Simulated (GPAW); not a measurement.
# A GW chain in GPAW: Cu3N (Pm-3m)

Aim: the G0W0 gap of Cu3N (Pm-3m) on PBE, step by step.

Main program and level: GPAW 26.7.0; PBE and many-body steps on it, plane waves.

Report form: the programs' logs are mostly left out.

The database entry behind the starting cell differs from later determinations by our own check (0.1 to 0.3 % short, probably kX units), so it need not match the best structure at ambient conditions.

### Step 1. The starting structure

Symmetry: Pm-3m, No. 221, cubic system. Conventional cell: a = 3.807 Å, b = 3.807 Å, c = 3.807 Å, α = 90.00°, β = 90.00°, γ = 90.00°. Nearest to Cu lie 2 N at 1.90 Å. Nearest to N lie 6 Cu at 1.90 Å. Farther neighbours and most contacts between anions are not listed.

The cell and positions come from the Crystallography Open Database and are kept as given unless a step says otherwise.

### Step 2. Ground state

This step: GPAW 26.7.0; DFT, PBE, plane waves, PAW.

The ground-state density comes first.

run.py

```python
import json
import numpy as np
from gpaw.mpi import world
from ase import Atoms
from gpaw import GPAW, PW, FermiDirac

atoms = Atoms(['Cu', 'Cu', 'Cu', 'N'],
    cell=[[3.8070000000, 0.0000000000, 0.0000000000],
      [0.0000000000, 3.8070000000, 0.0000000000],
      [0.0000000000, 0.0000000000, 3.8070000000]],
    scaled_positions=[[0.5000000000, 0.0000000000, 0.0000000000],
      [0.0000000000, 0.5000000000, 0.0000000000],
      [0.0000000000, 0.0000000000, 0.5000000000],
      [0.0000000000, 0.0000000000, 0.0000000000]],
    pbc=(True, True, True))
calc = GPAW(mode=PW(600),
    xc='PBE',
    kpts={'size': (6, 6, 6), 'gamma': True},
    occupations=FermiDirac(0.001),
    nbands=-8,
    convergence={'density': 1e-6, 'bands': -3},
    maxiter=100,
    txt='gs.txt')
atoms.calc = calc
res = {'energy': atoms.get_potential_energy()}
kpts = calc.get_ibz_k_points()
res['kpts'] = kpts
res['eigenvalues'] = [calc.get_eigenvalues(kpt=k) for k in range(len(kpts))]
res['n_electrons'] = calc.get_number_of_electrons()
calc.write('gs.gpw')

if world.rank == 0:
    with open('result.json', 'w') as f:
        json.dump(res, f, default=lambda x: x.tolist())
```

The run is started by

```console
> mpirun -n 8 gpaw python run.py
```

Wall time 8.5 s (8 MPI ranks of Intel Xeon 6975P-C (Granite Rapids), shared host); peak memory 1.3 GiB; 65 s of CPU time.

Numbers from this step:

```
total energy               : -17.98 eV
gap                        : 0.1697 eV
k of the valence top       : 0.5, 0.5, 0.5
k of the conduction bottom : 0.5, 0.5, 0
least direct gap           : 0.7155 eV
```

The gap is indirect, with the least direct gap 0.55 eV higher.

### Step 3. Bands along the symmetry lines

Levels along a band path, at the cheap level, show where the edges lie and whether the meshes to come will hold them.

run.py

```python
import json
import numpy as np
from gpaw.mpi import world
from gpaw import GPAW

path = [[0.000000, 0.000000, 0.000000],
    [0.000000, 0.062500, 0.000000],
    [0.000000, 0.125000, 0.000000],
    [0.000000, 0.187500, 0.000000],
    [0.000000, 0.250000, 0.000000],
    [0.000000, 0.312500, 0.000000],
    [0.000000, 0.375000, 0.000000],
    [0.000000, 0.437500, 0.000000],
    [0.000000, 0.500000, 0.000000],
    [0.062500, 0.500000, 0.000000],
    [0.125000, 0.500000, 0.000000],
    [0.187500, 0.500000, 0.000000],
    [0.250000, 0.500000, 0.000000],
    [0.312500, 0.500000, 0.000000],
    [0.375000, 0.500000, 0.000000],
    [0.437500, 0.500000, 0.000000],
    [0.500000, 0.500000, 0.000000],
    [0.437500, 0.437500, 0.000000],
    [0.375000, 0.375000, 0.000000],
    [0.312500, 0.312500, 0.000000],
    [0.250000, 0.250000, 0.000000],
    [0.187500, 0.187500, 0.000000],
    [0.125000, 0.125000, 0.000000],
    [0.062500, 0.062500, 0.000000],
    [0.000000, 0.000000, 0.000000],
    [0.062500, 0.062500, 0.062500],
    [0.125000, 0.125000, 0.125000],
    [0.187500, 0.187500, 0.187500],
    [0.250000, 0.250000, 0.250000],
    [0.312500, 0.312500, 0.312500],
    [0.375000, 0.375000, 0.375000],
    [0.437500, 0.437500, 0.437500],
    [0.500000, 0.500000, 0.500000],
    [0.437500, 0.500000, 0.437500],
    [0.375000, 0.500000, 0.375000],
    [0.312500, 0.500000, 0.312500],
    [0.250000, 0.500000, 0.250000],
    [0.187500, 0.500000, 0.187500],
    [0.125000, 0.500000, 0.125000],
    [0.062500, 0.500000, 0.062500],
    [0.000000, 0.500000, 0.000000],
    [0.500000, 0.500000, 0.500000],
    [0.500000, 0.500000, 0.437500],
    [0.500000, 0.500000, 0.375000],
    [0.500000, 0.500000, 0.312500],
    [0.500000, 0.500000, 0.250000],
    [0.500000, 0.500000, 0.187500],
    [0.500000, 0.500000, 0.125000],
    [0.500000, 0.500000, 0.062500],
    [0.500000, 0.500000, 0.000000]]
calc = GPAW('gs.gpw').fixed_density(kpts=path,
    symmetry='off',
    nbands=29,
    convergence={'bands': 25},
    txt='bands.txt')
res = {}
kpts = calc.get_ibz_k_points()
res['kpts'] = kpts
res['eigenvalues'] = [calc.get_eigenvalues(kpt=k) for k in range(len(kpts))]
res['n_electrons'] = calc.get_number_of_electrons()

if world.rank == 0:
    with open('result.json', 'w') as f:
        json.dump(res, f, default=lambda x: x.tolist())
```

The run is started by

```console
> mpirun -n 8 gpaw python run.py
```

It took 9 s on 8 MPI ranks; peak memory 1.5 GiB; 68 s of CPU time.

Numbers from this step:

```yaml
gap: 0.1697 eV
k_of_the_valence_top: 0.5, 0.5, 0.5
k_of_the_conduction_bottom: 0.5, 0.5, 0
least_direct_gap: 0.7034 eV
```

The gap is 0.170 eV, as in the run before at this level.

Electronic bands along the path, in eV, zero at the top of the highest filled band:

```
    point  band 16  band 17  band 18  band 19  band 20  band 21  band 22  band 23
        Γ    -1.84    -1.84    -1.84    -1.79     1.01     5.31     5.31     6.61
  halfway    -1.94    -1.84    -1.66    -1.66     1.51     3.76     5.70     6.88
        X    -2.19    -1.84    -1.42    -1.42     1.58     3.35     6.80     7.21
  halfway    -2.16    -2.07    -1.18    -1.01     2.24     2.66     4.88     5.86
        M    -2.15    -1.08    -1.08    -0.69     0.17     3.57     4.85     4.85
  halfway    -2.06    -2.04    -1.30    -1.23     2.17     3.35     4.43     7.12
        Γ    -1.84    -1.84    -1.84    -1.79     1.01     5.31     5.31     6.61
  halfway    -2.27    -1.85    -0.90    -0.90     2.55     3.85     3.85     4.91
        R    -1.88     0.00     0.00     0.00     0.78     0.78     0.78     6.15
  halfway    -1.96    -1.95    -1.24    -0.40     2.46     2.85     3.37     5.89
        X    -2.19    -1.84    -1.42    -1.42     1.58     3.35     6.80     7.21
jump to R    -1.88     0.00     0.00     0.00     0.78     0.78     0.78     6.15
  halfway    -2.05    -0.92    -0.92    -0.28     0.42     3.06     3.06     5.48
        M    -2.15    -1.08    -1.08    -0.69     0.17     3.57     4.85     4.85
```

### Step 4. Empty states on the mesh, 4×4×4 mesh, 300 bands

The sums over transitions need many empty states on a uniform mesh; this step solves for them.

run.py

```python
import json
import numpy as np
from gpaw.mpi import world
from gpaw import GPAW

calc = GPAW('gs.gpw').fixed_density(kpts={'size': (4, 4, 4), 'gamma': True},
    parallel={'domain': 1, 'band': 1},
    txt='nscf.txt')
calc.diagonalize_full_hamiltonian(nbands=300)
calc.write('full.gpw', mode='all')
res = {}
kpts = calc.get_ibz_k_points()
res['kpts'] = kpts
res['eigenvalues'] = [calc.get_eigenvalues(kpt=k) for k in range(len(kpts))]
res['n_electrons'] = calc.get_number_of_electrons()

if world.rank == 0:
    with open('result.json', 'w') as f:
        json.dump(res, f, default=lambda x: x.tolist())
```

The run is started by

```console
> mpirun -n 8 gpaw python run.py
```

Wall time 19 s (8 MPI ranks); peak memory 3.1 GiB.

This step gave:

```
gap                                                           : 0.1697 eV
k of the valence top                                          : 0.5, 0.5, 0.5
k of the conduction bottom                                    : 0.5, 0.5, 0
least direct gap                                              : 0.7034 eV
k points computed                                             : 10
lowest point of the top converged band, above the valence top : 160.3679 eV
```

On this mesh the gap is 0.170 eV.

### Step 5. Screening and self-energy, 4×4×4 mesh, 290 bands, screening to 175 eV

Now the one-shot GW correction: screening in the RPA, then the self-energy of the levels asked for.

This step: G0W0 on PBE, plane waves, PAW.

run.py

```python
import json
import numpy as np
from gpaw.mpi import world
from gpaw.response.g0w0 import G0W0

gw = G0W0('full.gpw',
    filename='gw',
    kpts=[0, 7, 8, 9],
    bands=(17, 21),
    ecut=175,
    nbands=290,
    integrate_gamma='WS',
    ppa=True)
gw.calculate()
res = {mode: {k: v for k, v in r.items() if k != 'sigma_eskwn'}
       for mode, r in gw.all_results.items()}

if world.rank == 0:
    with open('result.json', 'w') as f:
        json.dump(res, f, default=lambda x: x.tolist())
```

The run is started by

```console
> mpirun -n 8 gpaw python run.py
```

Wall time 2.1 min (8 MPI ranks); peak memory 3 GiB; 17 min of CPU time.

This step gave:

```yaml
g0w0_gap_on_the_mesh: 0.1006 eV
least_direct_g0w0_gap_on_the_computed_points: 0.6421 eV
z_at_the_valence_top: 0.7225
z_at_the_conduction_bottom: 0.7825
starting_gap_on_the_mesh: 0.1697 eV
k_of_the_valence_top: 0.5, 0.5, 0.5
k_of_the_conduction_bottom: 0.5, 0.5, 0
```

The gap on the mesh goes from 0.17 eV to 0.10 eV, a correction of −0.07 eV.

Limits: finite bands, cutoff and mesh; d shell near the gap, gap tends to lie low; coarse k mesh. v1 is the top filled band, c1 the lowest empty one. Levels before and after the correction, in eV, zero at the valence-band top of each column:

```
           conduction bottom  valence top
Kohn-Sham               0.17         0.00
     G0W0               0.10         0.00
```

```csv
,level,energy (eV)
Kohn-Sham,(0.5 0.5 0) v2,-1.077
Kohn-Sham,(0.5 0.5 0) v1,-0.691
Kohn-Sham,(0.5 0.5 0) c1,0.170
Kohn-Sham,(0.5 0.5 0) c2,3.570
Kohn-Sham,(0.5 0.5 0.5) v2-v1,0.000
Kohn-Sham,(0.5 0.5 0.5) c1-c2,0.777
G0W0,(0.5 0.5 0) v2,-1.171
G0W0,(0.5 0.5 0) v1,-0.716
G0W0,(0.5 0.5 0) c1,0.101
G0W0,(0.5 0.5 0) c2,4.096
G0W0,(0.5 0.5 0.5) v2-v1,0.000
G0W0,(0.5 0.5 0.5) c1-c2,0.685
```

### Step 6. Where the time went

Times are wall times on 8 MPI ranks of Intel Xeon 6975P-C (Granite Rapids), shared host, good to a factor of about two.

| step | time | share | memory (GiB) |
| --- | --- | --- | --- |
| ground state | 8.5 s | 5 % | 1.3 |
| bands along the symmetry lines | 9 s | 5 % | 1.5 |
| empty states on the mesh | 19 s | 12 % | 3.1 |
| screening and self-energy | 2.1 min | 78 % | 3.0 |

### Step 7. What came out

| Item | Value |
| --- | --- |
| PBE gap | 0.17 eV, indirect |
| G0W0 gap on the mesh | 0.10 eV |
| GW settings | 4×4×4 mesh, 290 bands, screening to 175 eV, Godby-Needs plasmon pole |
| known limits | not at the basis limit; d shell near the gap, gap tends to lie low; coarse k mesh |

What this shows: G0W0 moves the gap on the mesh from 0.17 eV to 0.10 eV (−0.07 eV), with Z of 0.72 and 0.78 at the edges. The dearest step here is «screening and self-energy». Bands and cutoff are finite, so the gap is not at the basis limit. The miss can reach some tenths of an eV and take either sign; the mesh is an error of its own. These stock PAW sets were not made for GW. The 4×4×4 mesh is coarse for this cell, which bears on the long-range parts of exchange and screening. A d shell, filled or nearly so, lies near the gap. One-shot GW converges very slowly in bands there, not always from below, and on a semilocal start the gap tends to come out low; starts rich in exact exchange can overshoot instead.

[Paths, hosts, dates, memory and timing lines, banners, echoed tables and standing remarks are left out of the program output.]

[Logs are printed without paths, hosts, clocks, repeated set-up lines and the standing remarks that a program may print on its own settings, such as how far it seeks lower states.]

[Runs of the session that timed out or met a known fault of the program may be left out.]

[Hosts, paths, dates, database ids (printed as entryN), source tags and the programs' standing remarks are cut or masked in the printed files.]
